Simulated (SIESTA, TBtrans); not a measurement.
# Green-function transport: point contact of two Ag(111) tips, apexes (Ag and Ag) 3.28 Å apart as built, 3 x 3 cell (relaxed at zero bias, lead layers held)

The experiment to be met: in break junctions of the monovalent metals, Ag among them, the last plateau before tunnelling lies close to 1 G0 and is taken as a one-atom contact (Quantum properties of atomic-sized conductors (review, 2002), arXiv cond-mat/0208239). A study of how the conductance of point contact of two Ag(111) tips, apexes (Ag and Ag) 3.28 Å apart as built, 3 x 3 cell (relaxed at zero bias, lead layers held) changes with the level of theory. The current runs along the third cell vector; the first and last atoms are layers of the leads.

Program: SIESTA 5.4.2 and TBtrans 5.4.2. Level of theory: PBE, numerical atomic orbitals (SZP), PseudoDojo norm-conserving files converted to PSML; other levels are named step by step, in the first sound run; inputs show where later runs differ. Results are calculated unless marked as measured.

## 1. The starting structure

The cell holds 71 atoms: 71 Ag. Its edges and angles: a = 8.803 Å, b = 8.803 Å, c = 27.000 Å, α = 90.0°, β = 90.0°, γ = 60.0°. Regions: left electrode layer, 27 atoms (27 Ag); scattering region, 17 atoms (17 Ag); right electrode layer, 27 atoms (27 Ag). The structure's axis is c.

## 2. Relaxation with the leads held

The cell was put together by a script, and a conductance hangs on how the channel binds, so the channel relaxes first, in a cell of fixed length. The input lists the atoms that are held; the electrode layers are among them, since they must match the electrode run.

The input, RELAX.fdf:

```
SystemLabel RELAX
NumberOfAtoms 71
NumberOfSpecies 1
%block ChemicalSpeciesLabel
  1 47 Ag
%endblock ChemicalSpeciesLabel
LatticeConstant 1.0 Ang
%block LatticeVectors
  8.803479 0.000000 0.000000
  4.401740 7.624037 0.000000
  0.000000 0.000000 27.000436
%endblock LatticeVectors
AtomicCoordinatesFormat Ang
%block AtomicCoordinatesAndAtomicSpecies
  0.000000 0.000000 1.198002 1
  1.467247 2.541346 1.198002 1
  2.934493 5.082691 1.198002 1
  2.934493 0.000000 1.198002 1
  4.401740 2.541346 1.198002 1
  5.868986 5.082691 1.198002 1
  5.868986 0.000000 1.198002 1
  7.336233 2.541346 1.198002 1
  8.803479 5.082691 1.198002 1
  1.467247 0.847115 3.594005 1
  2.934493 3.388461 3.594005 1
  4.401740 5.929806 3.594005 1
  4.401740 0.847115 3.594005 1
  5.868986 3.388461 3.594005 1
  7.336233 5.929806 3.594005 1
  7.336233 0.847115 3.594005 1
  8.803479 3.388461 3.594005 1
  10.270726 5.929806 3.594005 1
  2.934493 1.694230 5.990009 1
  4.401740 4.235576 5.990009 1
  5.868986 6.776922 5.990009 1
  5.868986 1.694230 5.990009 1
  7.336233 4.235576 5.990009 1
  8.803479 6.776922 5.990009 1
  8.803479 1.694230 5.990009 1
  10.270726 4.235576 5.990009 1
  11.737973 6.776922 5.990009 1
  4.401740 2.541346 8.386013 1
  7.336233 2.541346 8.386013 1
  5.868986 5.082691 8.386013 1
  5.868986 3.388461 10.662216 1
  5.868986 3.388461 13.942216 1
  4.401740 2.541346 16.218420 1
  7.336233 2.541346 16.218420 1
  5.868986 5.082691 16.218420 1
  2.934493 1.694230 18.614423 1
  4.401740 4.235576 18.614423 1
  5.868986 6.776922 18.614423 1
  5.868986 1.694230 18.614423 1
  7.336233 4.235576 18.614423 1
  8.803479 6.776922 18.614423 1
  8.803479 1.694230 18.614423 1
  10.270726 4.235576 18.614423 1
  11.737973 6.776922 18.614423 1
  0.000000 0.000000 21.010427 1
  1.467247 2.541346 21.010427 1
  2.934493 5.082691 21.010427 1
  2.934493 0.000000 21.010427 1
  4.401740 2.541346 21.010427 1
  5.868986 5.082691 21.010427 1
  5.868986 0.000000 21.010427 1
  7.336233 2.541346 21.010427 1
  8.803479 5.082691 21.010427 1
  1.467247 0.847115 23.406430 1
  2.934493 3.388461 23.406430 1
  4.401740 5.929806 23.406430 1
  4.401740 0.847115 23.406430 1
  5.868986 3.388461 23.406430 1
  7.336233 5.929806 23.406430 1
  7.336233 0.847115 23.406430 1
  8.803479 3.388461 23.406430 1
  10.270726 5.929806 23.406430 1
  2.934493 1.694230 25.802434 1
  4.401740 4.235576 25.802434 1
  5.868986 6.776922 25.802434 1
  5.868986 1.694230 25.802434 1
  7.336233 4.235576 25.802434 1
  8.803479 6.776922 25.802434 1
  8.803479 1.694230 25.802434 1
  10.270726 4.235576 25.802434 1
  11.737973 6.776922 25.802434 1
%endblock AtomicCoordinatesAndAtomicSpecies
XC.Functional GGA
XC.Authors PBE
PAO.BasisSize SZP
PAO.EnergyShift 0.01 Ry
PAO.SplitNorm 0.15
Mesh.Cutoff 200 Ry
ElectronicTemperature 1000 K
Spin non-polarized
MaxSCFIterations 70
SCF.MustConverge true
SCF.DM.Tolerance 0.001
SCF.H.Tolerance 0.01 eV
SCF.Mixer.Method Pulay
SCF.Mixer.Weight 0.05
SCF.Mixer.History 10
WriteMullikenPop 1
%block kgrid.MonkhorstPack
  2 0 0 0.0
  0 2 0 0.0
  0 0 1 0.0
%endblock kgrid.MonkhorstPack
MD.TypeOfRun Broyden
MD.Steps 30
MD.MaxForceTol 0.06 eV/Ang
MD.MaxDispl 0.15 Ang
Geometry.Must.Converge false
WriteForces true
WriteMDXmol true
%block Geometry.Constraints
  atom [1 -- 27]
  atom [36 -- 71]
%endblock Geometry.Constraints
```

Run with:

```sh
> OMP_NUM_THREADS=1 mpirun -n 8 siesta RELAX.fdf > relax.out
```

The program printed:

```text
[set-up: chosen lines alone; mixer, timer, moment and ruler lines and repeats of a warning are left out throughout]
                           *  WELCOME TO SIESTA  *
reinit: Reading from file RELAX.fdf
reinit: System Label: RELAX
Semicore shell(s) with  8 electrons included in the valence for Ag
%block PAO.Basis                 # Define Basis set
# WARNING: This information might be incomplete!
Ag                    5                    # Species label, number of l-shells
 n=4   0   1                         # n, l, Nzeta
   2.481
   1.000
 n=5   0   1                         # n, l, Nzeta
   6.899
   1.000
 n=4   1   1                         # n, l, Nzeta
   2.799
   1.000
 n=5   1   1                         # n, l, Nzeta
   6.899
   1.000
 n=4   2   1                         # n, l, Nzeta
   4.369
   1.000
%endblock PAO.Basis
siesta: System type = bulk
initatomlists: Number of atoms, orbitals, and projectors:     71   923  1278
redata: Spin configuration                          = none
redata: Mesh Cutoff                                 =   200.0000 Ry
redata: Max. number of SCF Iter                     =       70
Total number of electrons:  1349.000000
siesta: k-grid: Number of k-points = 4
  [ 1 -- 27 ]
  [ 36 -- 71 ]
                        Begin Broyden opt. move =      0
Attempting to read DM from file... Failed...
InitMesh: MESH = 72 x 72 x 240 = 1244160
InitMesh: Mesh cutoff (required, used) =   200.000   218.365 Ry
[...]
iscf     Eharris(eV)        E_KS(eV)     FreeEng(eV)     dDmax    Ef(eV) dHmax(eV)
   scf:    1  -298582.987874  -299121.517359  -299122.603006  0.665244 -0.402879 37.144795
   scf:    2  -298521.140798  -299089.688146  -299090.422499  0.198999 -1.132612 43.690167
   scf:    3  -299263.527886  -299282.128990  -299283.046078  0.152505 -1.040432 12.652872
   scf:    4  -299352.999370  -299321.890582  -299322.771448  0.058460 -1.519684 11.663359
   scf:    5  -299337.682035  -299332.514243  -299333.379812  0.014254 -1.620083  9.165990
   scf:    6  -299398.995843  -299376.963333  -299377.674438  0.132044 -2.542519  4.381449
   scf:    7  -299378.391356  -299379.007791  -299379.715613  0.012291 -2.533508  1.523528
   scf:    8  -299379.392292  -299379.428607  -299380.103318  0.014430 -2.563795  2.491799
   scf:    9  -299379.974762  -299379.741169  -299380.415000  0.006509 -2.559849  1.748708
   scf:   10  -299379.897020  -299379.836952  -299380.510935  0.014309 -2.561824  0.932166
   scf:   11  -299379.838368  -299379.940890  -299380.613811  0.015769 -2.562635  0.470137
   scf:   12  -299379.480237  -299379.831671  -299380.511797  0.011649 -2.538672  1.031062
[... 71 or more further cycles, with the geometry moves between them ...]
   scf:   11  -299380.658134  -299380.658123  -299381.328653  0.000030 -2.555162  0.009700
SCF Convergence by DM+H criterion
max |DM_out - DM_in|         :     0.0000298733
max |H_out - H_in|      (eV) :     0.0096998864
SCF cycle converged after 11 iterations
[...]
siesta: E_KS(eV) =          -299380.6581
[...]
Max    0.123054    constrained
[...]
[... cut ...]
[...]
outcoor: Relaxed atomic coordinates (Ang):
[...]
siesta: Final energy (eV):
siesta:  Band Struct. =  -43425.166388
siesta:       Kinetic =  102078.936161
siesta:       Hartree =  523665.805555
siesta:         Edftu =       0.000000
siesta:       Eso     =       0.000000
siesta:    Ext. field =       0.000000
siesta:         Exch. =  -42245.373084
siesta:         Corr. =   -2437.152419
siesta:     Bulk bias =       0.000000
siesta:   Exch.-corr. =  -44682.525503
siesta:  Ion-electron =-1155459.772851
siesta:       Ion-ion =  275016.895322
siesta:       Ekinion =       0.000000
siesta: D3 dispersion =       0.000000
siesta:         Total = -299380.661317
siesta:         Fermi =      -2.553300
[...]
WARNING: BASIS_ENTHALPY and BASIS_HARRIS_ENTHALPY files are deprecated. They will be removed in future releases.
[...]
Job completed
Job completed
```

Wall time 13 min (8 MPI ranks of Arm Neoverse V1, shared host); peak memory 1.8 GiB.

Relaxation path:

```csv
step,energy less that of the first step (eV)
1,0.0000
3,-0.3057
5,2.7672
7,1.9203
9,0.9640
12,-0.2644
14,0.4159
16,-0.4673
18,-0.6655
20,-0.6927
```

The atoms that moved most (Å):

```csv
atom,dx,dy,dz,length
Ag31,0.000,0.000,-0.264,0.264
Ag32,0.000,0.000,0.264,0.264
Ag34,-0.067,0.038,0.202,0.216
Ag35,0.000,-0.077,0.202,0.216
Ag33,0.066,0.038,0.202,0.216
Ag28,0.060,0.035,-0.202,0.213
Ag29,-0.060,0.035,-0.202,0.213
Ag30,0.000,-0.069,-0.202,0.213
```

This step gave:

```
free energy                            : -299381.3318 eV
Fermi energy                           : -2.553 eV
orbitals                               : 923
largest force component on a free atom : 0.04804 eV/Å
geometry steps                         : 21
```

The path lists 10 of the run's 21 geometries, picked evenly, with step numbers rebuilt afterwards that can be off by one. From the first geometry to the last the energy changes by -0.694 eV.

## 3. Bulk run of the lead

This step: PBE, numerical atomic orbitals (SZP), PseudoDojo norm-conserving files converted to PSML; periodic bulk run (SIESTA 5.4.2).

System of this step: principal layer of the lead. The cell holds 27 atoms: 27 Ag. Its edges and angles: a = 8.803 Å, b = 8.803 Å, c = 7.188 Å, α = 90.0°, β = 90.0°, γ = 60.0°. The structure's axis is c.

First the electrode alone: a periodic run of one principal layer, saved for the self-energies. Its Fermi level is the reference for all that follows.

The input, ELEC.fdf:

```
SystemLabel ELEC
NumberOfAtoms 27
NumberOfSpecies 1
%block ChemicalSpeciesLabel
  1 47 Ag
%endblock ChemicalSpeciesLabel
LatticeConstant 1.0 Ang
%block LatticeVectors
  8.803479 0.000000 0.000000
  4.401740 7.624037 0.000000
  0.000000 0.000000 7.188011
%endblock LatticeVectors
AtomicCoordinatesFormat Ang
%block AtomicCoordinatesAndAtomicSpecies
  0.000000 0.000000 1.198002 1
  1.467247 2.541346 1.198002 1
  2.934493 5.082691 1.198002 1
  2.934493 0.000000 1.198002 1
  4.401740 2.541346 1.198002 1
  5.868986 5.082691 1.198002 1
  5.868986 0.000000 1.198002 1
  7.336233 2.541346 1.198002 1
  8.803479 5.082691 1.198002 1
  1.467247 0.847115 3.594005 1
  2.934493 3.388461 3.594005 1
  4.401740 5.929806 3.594005 1
  4.401740 0.847115 3.594005 1
  5.868986 3.388461 3.594005 1
  7.336233 5.929806 3.594005 1
  7.336233 0.847115 3.594005 1
  8.803479 3.388461 3.594005 1
  10.270726 5.929806 3.594005 1
  2.934493 1.694230 5.990009 1
  4.401740 4.235576 5.990009 1
  5.868986 6.776922 5.990009 1
  5.868986 1.694230 5.990009 1
  7.336233 4.235576 5.990009 1
  8.803479 6.776922 5.990009 1
  8.803479 1.694230 5.990009 1
  10.270726 4.235576 5.990009 1
  11.737973 6.776922 5.990009 1
%endblock AtomicCoordinatesAndAtomicSpecies
XC.Functional GGA
XC.Authors PBE
PAO.BasisSize SZP
PAO.EnergyShift 0.01 Ry
PAO.SplitNorm 0.15
Mesh.Cutoff 250 Ry
ElectronicTemperature 300 K
Spin non-polarized
MaxSCFIterations 200
SCF.MustConverge true
SCF.DM.Tolerance 0.0001
SCF.H.Tolerance 0.001 eV
SCF.Mixer.Method Pulay
SCF.Mixer.Weight 0.05
SCF.Mixer.History 10
WriteMullikenPop 1
%block kgrid.MonkhorstPack
  3 0 0 0.0
  0 3 0 0.0
  0 0 14 0.0
%endblock kgrid.MonkhorstPack
Diag.ParallelOverK true
TS.HS.Save true
TS.DE.Save true
```

Run with:

```sh
> OMP_NUM_THREADS=1 mpirun -n 8 siesta ELEC.fdf > periodic.lead.out
```

The program printed:

```text
[set-up: chosen lines alone; mixer, timer, moment and ruler lines and repeats of a warning are left out throughout]
                           *  WELCOME TO SIESTA  *
reinit: Reading from file ELEC.fdf
reinit: System Label: ELEC
Semicore shell(s) with  8 electrons included in the valence for Ag
%block PAO.Basis                 # Define Basis set
# WARNING: This information might be incomplete!
Ag                    5                    # Species label, number of l-shells
 n=4   0   1                         # n, l, Nzeta
   2.481
   1.000
 n=5   0   1                         # n, l, Nzeta
   6.899
   1.000
 n=4   1   1                         # n, l, Nzeta
   2.799
   1.000
 n=5   1   1                         # n, l, Nzeta
   6.899
   1.000
 n=4   2   1                         # n, l, Nzeta
   4.369
   1.000
%endblock PAO.Basis
siesta: System type = bulk
initatomlists: Number of atoms, orbitals, and projectors:     27   351   486
redata: Spin configuration                          = none
redata: Mesh Cutoff                                 =   250.0000 Ry
redata: Max. number of SCF Iter                     =      200
Total number of electrons:   513.000000
siesta: k-grid: Number of k-points = 68
Attempting to read DM from file... Failed...
InitMesh: MESH = 80 x 80 x 72 = 460800
InitMesh: Mesh cutoff (required, used) =   250.000   277.300 Ry
[...]
iscf     Eharris(eV)        E_KS(eV)     FreeEng(eV)     dDmax    Ef(eV) dHmax(eV)
   scf:    1  -113692.308506  -113805.873563  -113805.894714  0.667463 -0.382791 10.013394
   scf:    2  -113825.543478  -113815.841123  -113815.856485  0.026954 -0.591191  9.024975
   scf:    3  -113879.885530  -113856.016276  -113856.029322  0.179891 -1.916373  0.603550
   scf:    4  -113855.040111  -113855.722684  -113855.732839  0.022882 -2.114937  0.887570
   scf:    5  -113856.394536  -113856.128030  -113856.140220  0.013507 -2.087885  0.122801
   scf:    6  -113856.127789  -113856.129865  -113856.142287  0.002468 -2.046573  0.057355
   scf:    7  -113856.131913  -113856.130939  -113856.143310  0.000370 -2.049089  0.035247
mix: Pulay -- inversion failed, > SVD [rank/size] 3 / 6
   scf:    8  -113856.131027  -113856.130983  -113856.143352  0.000028 -2.049741  0.033243
   scf:    9  -113856.131180  -113856.131083  -113856.143445  0.000047 -2.050024  0.030459
   scf:   10  -113856.131250  -113856.131167  -113856.143523  0.000044 -2.050283  0.027890
   scf:   11  -113856.131309  -113856.131239  -113856.143589  0.000040 -2.050521  0.025531
   scf:   12  -113856.131381  -113856.131311  -113856.143655  0.000044 -2.050714  0.023053
   scf:   13  -113856.131856  -113856.131640  -113856.143932  0.000392 -2.053096  0.000621
   scf:   14  -113856.131643  -113856.131642  -113856.143932  0.000018 -2.053085  0.000183
SCF Convergence by DM+H criterion
max |DM_out - DM_in|         :     0.0000175094
max |H_out - H_in|      (eV) :     0.0001827618
SCF cycle converged after 14 iterations
[...]
siesta: E_KS(eV) =          -113856.1316
[...]
Max    0.002320    constrained
[...]
siesta: Final energy (eV):
siesta:  Band Struct. =  -16386.483270
siesta:       Kinetic =   38756.748793
siesta:       Hartree =   26692.704679
siesta:         Edftu =       0.000000
siesta:       Eso     =       0.000000
siesta:    Ext. field =       0.000000
siesta:         Exch. =  -16056.417335
siesta:         Corr. =    -929.571136
siesta:     Bulk bias =       0.000000
siesta:   Exch.-corr. =  -16985.988471
siesta:  Ion-electron =  -94321.092518
siesta:       Ion-ion =  -67998.504124
siesta:       Ekinion =       0.000000
siesta: D3 dispersion =       0.000000
siesta:         Total = -113856.131642
siesta:         Fermi =      -2.053085
[...]
WARNING: BASIS_ENTHALPY and BASIS_HARRIS_ENTHALPY files are deprecated. They will be removed in future releases.
[...]
Mulliken Atomic Populations:
Atom #   charge [q] valence [e]  Species
     1     0.000014   18.999986  Ag
     2    -0.000006   19.000006  Ag
     3    -0.000006   19.000006  Ag
     4    -0.000006   19.000006  Ag
     5     0.000008   18.999992  Ag
     6    -0.000006   19.000006  Ag
     7    -0.000006   19.000006  Ag
     8    -0.000006   19.000006  Ag
     9     0.000008   18.999992  Ag
    10     0.000004   18.999996  Ag
    11    -0.000003   19.000003  Ag
    12     0.000004   18.999996  Ag
    13    -0.000003   19.000003  Ag
    14    -0.000003   19.000003  Ag
    15    -0.000000   19.000000  Ag
    16     0.000004   18.999996  Ag
    17    -0.000000   19.000000  Ag
    18     0.000000   19.000000  Ag
    19     0.000000   19.000000  Ag
    20     0.000000   19.000000  Ag
    21     0.000004   18.999996  Ag
    22     0.000000   19.000000  Ag
    23    -0.000002   19.000002  Ag
    24    -0.000003   19.000003  Ag
    25     0.000004   18.999996  Ag
    26    -0.000002   19.000002  Ag
    27     0.000004   18.999996  Ag
--------------------
 Total    -0.000000
[...]
Job completed
Job completed
```

Elapsed: 31 s, on 8 MPI ranks; peak memory 1.5 GiB.

This step gave:

```
free energy                                    : -113856.1439 eV
Fermi energy                                   : -2.053 eV
orbitals                                       : 351
largest coupling past the next principal layer : 0 eV
```

SIESTA lists orbital radii in bohr. The longest on the lead's atoms, 6.90 bohr, is 3.65 Å, so two such orbitals overlap up to 7.30 Å; the nearest atoms of layers two apart are 9.73 Å apart. The projectors of the pseudopotentials let the Hamiltonian reach a little farther than the overlap.

The open system couples each principal layer to its neighbours alone. The stored Hamiltonian has no element past the next layer.

[end of part 1 of 3]

[Logs are printed without paths, hosts, clocks, repeated set-up lines and the standing remarks that a program may print on its own settings, such as how far it seeks lower states.]

[Hosts, paths, dates, database ids (printed as entryN), source tags and the programs' standing remarks are cut or masked in the printed files.]

[The hand estimate by Mott's formula is printed only where it lies within 25 % of the full integral.]
